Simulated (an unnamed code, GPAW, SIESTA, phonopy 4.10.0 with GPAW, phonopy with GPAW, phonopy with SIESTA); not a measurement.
# BP (F-43m): modes at Γ in several programs

Aim: the zone-centre modes of BP (F-43m) from the forces on displaced atoms, in more than one program.

Method: DFT LDA, scalar-relativistic, plane waves, GPAW PAW setups (first level), in GPAW 26.7.0.

### 1. Set-up

It takes space group F-43m (No. 216, cubic). Conventional cell: a = 4.538 Å, b = 4.538 Å, c = 4.538 Å, α = 90.00°, β = 90.00°, γ = 90.00°. Nearest to B lie 4 P at 1.97 Å. P has 4 B at 1.97 Å nearest. Farther neighbours are not listed.

### 2. A probe with smearing

A cheap run with smearing and empty bands tells whether the crystal has a gap, which sets the smearing width and the k meshes later on.

This step: DFT LDA, scalar-relativistic, plane waves, PAW (unnamed code).

Contents of input.yaml:

```yaml
crystal:
  lattice:
    - [0.0, 2.269, 2.269]
    - [2.269, 0.0, 2.269]
    - [2.269, 2.269, 0.0]
  atoms:
    - { symbol: B, position: [0.0, 0.0, 0.0] }
    - { symbol: P, position: [0.25, 0.25, 0.25] }
kpoints:
  mp_grid: { grid: [6, 6, 6] }
hamiltonian:
  xc: lda
scf:
  occupations: { method: gaussian, width: 0.1 }
output:
  forces: true
  stress: true
  eigenvalues: true
```

Command:

```sh
$ dft run input.yaml --threads 4 --pin off --max-ram 9216MiB --backend cpu --events-out ev --progress --plain --runs-dir out
```

Numbers of over 12 decimals in the logs are rounded to 6 here.

Output:

```text
Engine: dft, x86_64-unknown-linux-gnu
Pseudopotentials: kind: paw
Pseudopotential: B, paw, valence charge 3, recommended cutoff 420 eV (normal), B.paw
Pseudopotential: P, paw, valence charge 5, recommended cutoff 420 eV (normal), P.paw
Functional definition: SPW92
  exchange = slater_x
  correlation = pw_c
Crystal: 2 atoms, lattice volume = 23.363 Å³
Basis set: ecut = 420 eV, 459 PW (Γ)
Bands: 8, of which v1, the nominal top of the filled ones, is band 4 counted from 1 (3 counted from 0)
Symmetry: 24 space group operations
Space group: F-43m (ITA 216), of the structure as read, at distance tolerance 2.9e-5 Å
k-points: 16 of 216 (time reversal used)
Non-local potential: B, projectors of the file, l = 0: 2, l = 1: 2, l = 2: 1
Non-local potential: P, projectors of the file, l = 0: 2, l = 1: 2, l = 2: 2
PAW form: soft (Blöchl's): semilocal exchange-correlation on the pseudo side does not see the compensation charge
[...]
E_ewald      = -285.491518
  E_core_change = 0.163186  (= ΣΔE_core)
  E_smearing   = -0.000000  (= −TS)
  E_closure    = 0.000000  (closes the sum)
  Σ components = -876.608180   (vs F -876.608180, Δ=0.00e0)
--- Forces (eV/Å), atoms counted from 1 ---
  atom   1  B      0.00000000    -0.00000000    -0.00000000
  atom   2  P     -0.00000000     0.00000000    -0.00000000
  max |Σ_I F_I| component: 3.70e-16 eV/Å
--- Stress (GPa, compression-positive) ---
       -5.108036      -0.000000      -0.000000
       -0.000000      -5.108036       0.000000
        0.000000       0.000000      -5.108036
  P = ⅓ Tr σ = -5.1080 GPa (-51.080 kbar)
--- Band table (eV; the first three rows and the last of 16) ---
  k-point 0: bands = ["-6.3364", "9.0616", "9.0616", "9.0616", "12.4351", "12.4351", "12.4351", "16.4115"]
  k-point 1: bands = ["-5.8395", "6.2423", "8.3998", "8.3998", "13.0387", "13.3316", "13.3316", "17.6557"]
  k-point 2: bands = ["-4.4232", "2.3567", "7.6008", "7.6008", "12.9314", "13.8740", "13.8740", "18.9818"]
  k-point 15: bands = ["-1.3064", "0.9470", "3.7549", "3.8689", "12.8327", "13.4082", "18.1014", "18.7152"]
[key lines of the parts left out:]
SCF converged after 6 iterations
Free energy (F): -876.608180 eV
Fermi energy:    9.710474 eV
```

It took 1.5 s on 4 threads of Intel Xeon at 2.50GHz (Skylake/Cascade Lake), shared host; peak memory 0.27 GiB; 1.4 s of CPU time.

Numbers from this step:

```yaml
pressure: -5.108 GPa
gap_on_the_k_mesh: 1.298 eV
volume_per_atom: 11.68 Å³
```

A gap of 1.3 eV opens on this mesh, so the crystal is taken as an insulator; the start stands at -5.1 GPa.

### 3. The level's own cell, GPAW LDA

A level has its own equilibrium cell, which is sought here; levels that aren't relaxed below take the first one's cell. Plane waves don't move with the atoms and converge with the cutoff; the PAW setups add fixed atomic parts.

This step: DFT LDA, scalar-relativistic, plane waves, GPAW PAW setups (GPAW 26.7.0).

Contents of relax.py:

```python
import os
import numpy as np
from ase.io import read, write
from gpaw import GPAW, PW, FermiDirac
from ase.constraints import FixSymmetry
from ase.optimize import BFGS
from ase.filters import FrechetCellFilter

def calculator(label):
    return GPAW(mode=PW(850), xc='LDA', kpts={'size': (10, 10, 10), 'gamma': True}, occupations=FermiDirac(0.01),
                convergence={'forces': 1e-4, 'density': 1e-7}, maxiter=200, txt=label + '.txt')

atoms = read('POSCAR')
atoms.set_constraint(FixSymmetry(atoms, symprec=1e-3))
atoms.calc = calculator('relax')
opt = BFGS(FrechetCellFilter(atoms), trajectory='relax.traj')
if not opt.run(fmax=0.002, steps=80):
    raise RuntimeError('relaxation not converged')
print('cell', atoms.cell.cellpar().round(4), 'volume per atom', round(atoms.get_volume() / len(atoms), 4))
```

Contents of POSCAR:

```
B  P 
 1.0000000000000000
     0.0000000000000000    2.2690000000000001    2.2690000000000001
     2.2690000000000001    0.0000000000000000    2.2690000000000001
     2.2690000000000001    2.2690000000000001    0.0000000000000000
 B   P  
   1   1
Direct
  0.0000000000000000  0.0000000000000000 -0.0000000000000000
  0.2500000000000000  0.2500000000000000  0.2500000000000000
```

Command:

```sh
$ mpirun -n 4 gpaw python relax.py
```

Output:

```text
[clock times left out]
Step          Energy          fmax
BFGS:    0      -14.367314        0.364912
BFGS:    1      -14.372152        0.271812
BFGS:    2      -14.377810        0.007681
BFGS:    3      -14.377828        0.000153
cell [ 3.1769  3.1769  3.1769 60.     60.     60.    ] volume per atom 11.3361
cell [ 3.1769  3.1769  3.1769 60.     60.     60.    ] volume per atom 11.3361
cell [ 3.1769  3.1769  3.1769 60.     60.     60.    ] volume per atom 11.3361
cell [ 3.1769  3.1769  3.1769 60.     60.     60.    ] volume per atom 11.3361
```

Step by step:

| step | energy less that of the first step (eV) | volume (Å³) |
| --- | --- | --- |
| 1 | 0.0000 | 23.36 |
| 2 | -0.0048 | 23.18 |
| 3 | -0.0105 | 22.66 |
| 4 | -0.0105 | 22.67 |

| conventional cell, symmetrised | before | after | change |
| --- | --- | --- | --- |
| a (Å) | 4.538 | 4.493 | -1.0 % |
| b (Å) | 4.538 | 4.493 | -1.0 % |
| c (Å) | 4.538 | 4.493 | -1.0 % |
| volume (Å³/atom) | 11.68 | 11.34 | -3.0 % |

Final coordinates:

```xyz
2
Lattice="0.0000 2.2464 2.2464 2.2464 0.0000 2.2464 2.2464 2.2464 0.0000" Properties=species:S:1:pos:R:3 pbc="T T T"
B     0.0000    0.0000    0.0000
P     1.1232    1.1232    1.1232
```

Worked out from the results:

```yaml
volume_per_atom: 11.34 Å³
```

The cutoff is raised for this step, since the stress converges more slowly than the forces and a low one would shrink the cell.

### 4. Forces on displaced atoms, GPAW LDA (own cell)

At the zone centre all cells move alike, so single atoms of the unit cell are moved, by 0.02 Å along the few directions that symmetry leaves unlike.

Contents of forces.py:

```python
import os
import numpy as np
from ase.io import read, write
from gpaw import GPAW, PW, FermiDirac
from glob import glob
from ase.parallel import parprint, world

def calculator(label):
    return GPAW(mode=PW(600), xc='LDA', kpts={'size': (10, 10, 10), 'gamma': True}, occupations=FermiDirac(0.01),
                convergence={'forces': 1e-4, 'density': 1e-7}, maxiter=200, txt=label + '.txt')

forces = []
for name in sorted(glob('POSCAR-*')):
    atoms = read(name, format='vasp')
    atoms.calc = calculator(name.replace('POSCAR', 'disp'))
    forces.append(atoms.get_forces())
    parprint(name, 'energy', round(atoms.get_potential_energy(), 6), 'eV  largest force', round(float(abs(forces[-1]).max()), 5), 'eV/A', flush=True)
if world.rank == 0:
    np.save('forces.npy', np.array(forces))
```

Contents of POSCAR:

```
B  P 
 1.0000000000000000
     0.0000000000000000    2.2464067000000001    2.2464067000000001
     2.2464067000000001    0.0000000000000000    2.2464067000000001
     2.2464067000000001    2.2464067000000005    0.0000000000000000
 B   P  
   1   1
Direct
  0.0000000000000000  0.0000000000000000 -0.0000000000000000
  0.2500000000000000  0.2499999999999999  0.2500000000000001
```

Contents of displace.py:

```python
import phonopy
from phonopy.interface.calculator import read_crystal_structure, write_supercells_with_displacements

cell, info = read_crystal_structure('POSCAR', interface_mode='vasp')
ph = phonopy.Phonopy(cell, supercell_matrix=[1, 1, 1], primitive_matrix='P')
ph.generate_displacements(distance=0.02)
write_supercells_with_displacements('vasp', ph.supercell, ph.supercells_with_displacements)
ph.save('phonopy_disp.yaml')
print(len(ph.supercells_with_displacements), 'displaced supercells of', len(ph.supercell), 'atoms')
```

Command:

```sh
$ python displace.py
$ mpirun -n 4 gpaw python forces.py
```

Output:

```text
POSCAR-001 energy -14.362943 eV  largest force 0.28148 eV/A
POSCAR-002 energy -14.362943 eV  largest force 0.28148 eV/A
```

Numbers from this step:

| Quantity | Value |
| --- | --- |
| net force left over, by displaced cell | 0, 0 eV/Å |

The largest force component is 0.28 eV/Å. The forces are taken at 600 eV, well under the cutoff of the relaxation, so they carry a larger basis error.

### 5. From forces to phonons, GPAW LDA (own cell)

Forces over shifts give the constants, symmetry fills in the rest, and the drift of the forces is removed so that the acoustic modes vanish at Γ.

Contents of phonons.py:

```python
import numpy as np
import phonopy

ph = phonopy.load('phonopy_disp.yaml', produce_fc=False, is_nac=False)
f = np.load('forces.npy')
ph.forces = f - f.mean(axis=1, keepdims=True)
ph.produce_force_constants()
ph.symmetrize_force_constants()
ph.run_qpoints([[0, 0, 0]])
print('THz', np.round(ph.qpoints.frequencies[0], 3))
ph.set_irreps([0, 0, 0], degeneracy_tolerance=0.05)
ph.show_irreps()
```

Command:

```sh
$ python phonons.py
```

Output:

```text
THz [-0.    -0.     0.    24.638 24.638 24.638]

-------------------------------
  Irreducible representations
-------------------------------
q-point: [0. 0. 0.]
Point group: -43m
Point group at q-point: -43m

Original rotation matrices:

     1         2         3         4         5         6
 --------  --------  --------  --------  --------  --------
  1  0  0   0  1  0   0  0  1  -1 -1 -1  -1 -1 -1   1  0  0
  0  1  0   0  0  1  -1 -1 -1   1  0  0   0  0  1  -1 -1 -1
  0  0  1  -1 -1 -1   1  0  0   0  1  0   0  1  0   0  0  1

     7         8         9        10        11        12
 --------  --------  --------  --------  --------  --------
  0  1  0   0  0  1  -1 -1 -1   1  0  0   0  1  0   0  0  1
  1  0  0   0  1  0   1  0  0   0  1  0   0  0  1  -1 -1 -1
 -1 -1 -1   1  0  0   0  0  1  -1 -1 -1   1  0  0   0  1  0

    13        14        15        16        17        18
 --------  --------  --------  --------  --------  --------
  1  0  0   0  1  0   0  0  1  -1 -1 -1   0  1  0   0  0  1
 -1 -1 -1   1  0  0   0  1  0   0  0  1  -1 -1 -1   1  0  0
  0  1  0   0  0  1  -1 -1 -1   1  0  0   0  0  1  -1 -1 -1

    19        20        21        22        23        24
 --------  --------  --------  --------  --------  --------
 -1 -1 -1   1  0  0   0  0  1  -1 -1 -1   1  0  0   0  1  0
  0  1  0   0  0  1   1  0  0   0  1  0   0  0  1  -1 -1 -1
  1  0  0   0  1  0   0  1  0   0  0  1  -1 -1 -1   1  0  0

Transformation matrix:

 0.000  0.500  0.500
-0.500 -0.500  0.000
 0.500  0.000  0.500

Rotation matrices after transformation matrix:

     E        S4        C2        S4        C2        sgd
 --------  --------  --------  --------  --------  --------
  1  0  0   0  1  0  -1  0  0   0 -1  0   1  0  0   0  1  0
  0  1  0  -1  0  0   0 -1  0   1  0  0   0 -1  0   1  0  0
  0  0  1   0  0 -1   0  0  1   0  0 -1   0  0 -1   0  0  1

    C2        sgd       C3        sgd       C3        S4
 --------  --------  --------  --------  --------  --------
 -1  0  0   0 -1  0   0  0  1   0  0 -1   0  0  1   0  0 -1
  0  1  0  -1  0  0   1  0  0   0  1  0  -1  0  0   0 -1  0
  0  0 -1   0  0  1   0  1  0  -1  0  0   0 -1  0   1  0  0

    C3        sgd       C3        S4        C3        S4
 --------  --------  --------  --------  --------  --------
  0  0 -1   0  0  1   0  0 -1   0  0  1   0  1  0  -1  0  0
  1  0  0   0  1  0  -1  0  0   0 -1  0   0  0  1   0  0 -1
  0 -1  0   1  0  0   0  1  0  -1  0  0   1  0  0   0  1  0

    C3        sgd       C3        sgd       C3        S4
 --------  --------  --------  --------  --------  --------
  0 -1  0   1  0  0   0 -1  0   1  0  0   0  1  0  -1  0  0
  0  0  1   0  0 -1   0  0 -1   0  0  1   0  0 -1   0  0  1
 -1  0  0   0 -1  0   1  0  0   0  1  0  -1  0  0   0 -1  0

Character table:

  1 (  -0.000): T2
    ( 3,   0.0) ( 1, 180.0) ( 1, 180.0) ( 1, 180.0) ( 1, 180.0) ( 1,   0.0)
    ( 1, 180.0) ( 1,   0.0) ( 0,   0.0) ( 1,   0.0) ( 0,   0.0) ( 1, 180.0)
    ( 0,   0.0) ( 1,   0.0) ( 0,   0.0) ( 1, 180.0) ( 0,   0.0) ( 1, 180.0)
    ( 0,   0.0) ( 1,   0.0) ( 0,   0.0) ( 1,   0.0) ( 0,   0.0) ( 1, 180.0)

  4 (  24.638): T2
    ( 3,   0.0) ( 1, 180.0) ( 1, 180.0) ( 1, 180.0) ( 1, 180.0) ( 1,   0.0)
    ( 1, 180.0) ( 1,   0.0) ( 0,   0.0) ( 1,   0.0) ( 0,   0.0) ( 1, 180.0)
    ( 0,   0.0) ( 1,   0.0) ( 0,   0.0) ( 1, 180.0) ( 0,   0.0) ( 1, 180.0)
    ( 0,   0.0) ( 1,   0.0) ( 0,   0.0) ( 1,   0.0) ( 0,   0.0) ( 1, 180.0)
```

Worked out from the results:

```
highest optical zone-centre mode (no LO-TO term) : 821.8 cm⁻¹
lowest optical zone-centre mode                  : 821.8 cm⁻¹
```

No LO-TO term; unit eigenvectors of the mass-weighted matrix. The modes at Γ (shares of kinetic energy by element, %):

| mode | frequency (cm⁻¹) | symmetry | B % | P % |
| --- | --- | --- | --- | --- |
| 1 | 0.0 | T2 | 26 | 74 |
| 2 | 0.0 | T2 | 26 | 74 |
| 3 | 0.0 | T2 | 26 | 74 |
| 4 | 821.8 | T2 | 74 | 26 |
| 5 | 821.8 | T2 | 74 | 26 |
| 6 | 821.8 | T2 | 74 | 26 |

Displacements in mode 4 (821.8 cm⁻¹), the largest set to 1:
```
B1   1.00  0.00  0.00
P2  -0.35  0.00  0.00
```

The lowest optical mode at Γ lies at 822 cm⁻¹.

### 6. The level's own cell, SIESTA LDA DZP

A level has its own equilibrium cell, which is sought here; levels that aren't relaxed below take the first one's cell. Strictly confined atomic orbitals (DZP) keep the basis small; forces then carry an error of the basis and a ripple from the real-space grid.

This step: DFT LDA, numerical atomic orbitals (DZP), PseudoDojo norm-conserving pseudopotentials converted to PSML (SIESTA 5.4.2).

Contents of relax.py:

```python
import os
import numpy as np
from ase.io import read, write
from ase.units import Rydberg
from ase.calculators.siesta import Siesta
from ase.calculators.siesta.parameters import Species
from ase.constraints import FixSymmetry
from ase.optimize import BFGS
from ase.filters import FrechetCellFilter

def calculator(label):
    return Siesta(label='siesta', directory=label, command='mpirun -n 4 siesta < PREFIX.fdf > PREFIX.out', xc='PW92', basis_set='DZP',
                  energy_shift=0.005 * Rydberg, mesh_cutoff=800 * Rydberg, spin='non-polarized', pseudo_path=os.path.abspath('pseudo'), symlink_pseudos=True,
                  species=[Species(symbol=e, basis_set='DZP', pseudopotential=e + '.psml') for e in ['B', 'P']],
                  fdf_arguments={'kgrid.MonkhorstPack': ['10 0 0 0.0', '0 10 0 0.0', '0 0 10 0.0'], 'SCF.DM.Tolerance': 1e-6, 'MaxSCFIterations': 200, 'SCF.MustConverge': True,
                                 'ElectronicTemperature': '0.01 eV', 'SCF.Mixer.Weight': 0.2, 'SCF.Mixer.History': 8, 'Diag.ParallelOverK': True,
                                 'Grid.CellSampling': ['0.5 0.5 0.0', '0.5 0.0 0.5', '0.0 0.5 0.5']})

atoms = read('POSCAR')
atoms.set_constraint(FixSymmetry(atoms, symprec=1e-3))
atoms.calc = calculator('relax')
opt = BFGS(FrechetCellFilter(atoms), trajectory='relax.traj')
if not opt.run(fmax=0.002, steps=80):
    raise RuntimeError('relaxation not converged')
print('cell', atoms.cell.cellpar().round(4), 'volume per atom', round(atoms.get_volume() / len(atoms), 4))
```

POSCAR is that of step 4.

Command:

```sh
$ python relax.py
```

Output:

```text
[clock times left out]
Step          Energy          fmax
BFGS:    0     -270.338927        0.225155
BFGS:    1     -270.340804        0.165092
BFGS:    2     -270.342998        0.001754
cell [ 3.1961  3.1961  3.1961 60.     60.     60.    ] volume per atom 11.543
```

Relaxation path:

| step | energy less that of the first step (eV) | volume (Å³) |
| --- | --- | --- |
| 1 | 0.0000 | 22.67 |
| 2 | -0.0019 | 22.78 |
| 3 | -0.0041 | 23.09 |

| conventional cell, symmetrised | before | after | change |
| --- | --- | --- | --- |
| a (Å) | 4.493 | 4.520 | +0.6 % |
| b (Å) | 4.493 | 4.520 | +0.6 % |
| c (Å) | 4.493 | 4.520 | +0.6 % |
| volume (Å³/atom) | 11.34 | 11.54 | +1.8 % |

The relaxed structure:

```xyz
2
Lattice="0.0000 2.2600 2.2600 2.2600 0.0000 2.2600 2.2600 2.2600 0.0000" Properties=species:S:1:pos:R:3 pbc="T T T"
B     0.0000    0.0000    0.0000
P     1.1300    1.1300    1.1300
```

Numbers from this step:

```yaml
volume_per_atom: 11.54 Å³
```

Its volume is 1.8 % above that of the first level.

### 7. Forces on displaced atoms, SIESTA LDA DZP (own cell)

Contents of forces.py:

```python
import os
import numpy as np
from ase.io import read, write
from ase.units import Rydberg
from ase.calculators.siesta import Siesta
from ase.calculators.siesta.parameters import Species
from glob import glob

def calculator(label):
    return Siesta(label='siesta', directory=label, command='mpirun -n 4 siesta < PREFIX.fdf > PREFIX.out', xc='PW92', basis_set='DZP',
                  energy_shift=0.005 * Rydberg, mesh_cutoff=800 * Rydberg, spin='non-polarized', pseudo_path=os.path.abspath('pseudo'), symlink_pseudos=True,
                  species=[Species(symbol=e, basis_set='DZP', pseudopotential=e + '.psml') for e in ['B', 'P']],
                  fdf_arguments={'kgrid.MonkhorstPack': ['10 0 0 0.0', '0 10 0 0.0', '0 0 10 0.0'], 'SCF.DM.Tolerance': 1e-6, 'MaxSCFIterations': 200, 'SCF.MustConverge': True,
                                 'ElectronicTemperature': '0.01 eV', 'SCF.Mixer.Weight': 0.2, 'SCF.Mixer.History': 8, 'Diag.ParallelOverK': True,
                                 'Grid.CellSampling': ['0.5 0.5 0.0', '0.5 0.0 0.5', '0.0 0.5 0.5']})

forces = []
for name in sorted(glob('POSCAR-*')):
    atoms = read(name, format='vasp')
    atoms.calc = calculator(name.replace('POSCAR', 'disp'))
    forces.append(atoms.get_forces())
    print(name, 'energy', round(atoms.get_potential_energy(), 6), 'eV  largest force', round(float(abs(forces[-1]).max()), 5), 'eV/A', flush=True)
np.save('forces.npy', np.array(forces))
```

Contents of POSCAR:

```
B  P 
 1.0000000000000000
     0.0000000000000000    2.2599906000000005    2.2599906000000005
     2.2599906000000001    0.0000000000000000    2.2599906000000005
     2.2599906000000001    2.2599906000000001    0.0000000000000000
 B   P  
   1   1
Direct
  0.0000000000000000  0.0000000000000000  0.0000000000000000
  0.2500000000000000  0.2500000000000000  0.2499999999999999
```

displace.py is that of step 4.

Command:

```sh
$ python displace.py
$ python forces.py
```

Output:

```text
POSCAR-001 energy -270.338924 eV  largest force 0.28816 eV/A
POSCAR-002 energy -270.338923 eV  largest force 0.28818 eV/A
```

Worked out from the results:

| Property | Result |
| --- | --- |
| net force left over, by displaced cell | 1.00e-5, 9.00e-5 eV/Å |

The largest force component is 0.29 eV/Å.

(Part 1 of 2 ends here.)

[Host names and launcher messages were left out of these logs when they were recorded.]

[Logs are printed without paths, hosts, clocks, repeated set-up lines and the standing remarks that a program may print on its own settings, such as how far it seeks lower states.]

[Hosts, paths, dates, database ids (printed as entryN), source tags and the programs' standing remarks are cut or masked in the printed files.]
